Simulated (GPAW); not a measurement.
FeAs2 (Lollingite), treated twice.

```cif
data_structure
_symmetry_space_group_name_H-M 'P 1'
_symmetry_Int_Tables_number 1
_cell_length_a 5.3012
_cell_length_b 5.9858
_cell_length_c 2.8822
_cell_angle_alpha 90.000
_cell_angle_beta 90.000
_cell_angle_gamma 90.000
_cell_volume 91.46
loop_
_atom_site_label
_atom_site_type_symbol
_atom_site_fract_x
_atom_site_fract_y
_atom_site_fract_z
_atom_site_occupancy
Fe1 Fe 0.00000 0.00000 0.00000 1
Fe2 Fe 0.50000 0.50000 0.50000 1
As3 As 0.17630 0.36240 0.00000 1
As4 As 0.82370 0.63760 0.00000 1
As5 As 0.67630 0.13760 0.50000 1
As6 As 0.32370 0.86240 0.50000 1
```

The cell and positions come from the Crystallography Open Database and are kept as given unless a step says otherwise.

The first (GPAW, G0W0 on LDA, PAW, 4×4×6 mesh, 108 bands, screening to 65 eV, Godby-Needs plasmon pole) moved the gap on the mesh from 0.25 eV to 0.61 eV.

Question: What gap does the second give (GPAW, G0W0 with rALDA vertex on LDA, PAW, 4×4×6 mesh, 50 bands, screening to 39 eV, Godby-Needs plasmon pole)?

0.77 eV, that is +0.15 eV from the first. 

These stock PAW sets were not made for GW; the filled d or f shell of As lies in the frozen core, which bears on start and correction.

The 4×4×6 mesh is coarse for this cell, which bears on the long-range parts of exchange and screening.

Measured cost of this study's runs, whether or not they are used above (GPAW, LDA, FeAs2, 6 atoms, k-mesh 4×4×6, cutoff 600 eV), all on 4 MPI ranks of Arm Neoverse V2, shared host:

| run | bands | screening cutoff | frequencies | wall time |
| --- | --- | --- | --- | --- |
| states at fixed density | 118 | – | – | 2.2 min |
| GW | 108 | 65 eV | plasmon pole | 13 min |
| GW | 50 | 39 eV | plasmon pole | 3.6 min |

Each time is that of one step. Some steps read the files of earlier runs, which need not all be listed here.

[Paths, hosts, dates, memory and timing lines, banners, echoed tables and standing remarks are left out of the program output.]

[Logs are printed without paths, hosts, clocks, repeated set-up lines and the standing remarks that a program may print on its own settings, such as how far it seeks lower states.]

[Runs of the session that timed out or met a known fault of the program may be left out.]

[Hosts, paths, dates, database ids (printed as entryN), source tags and the programs' standing remarks are cut or masked in the printed files.]
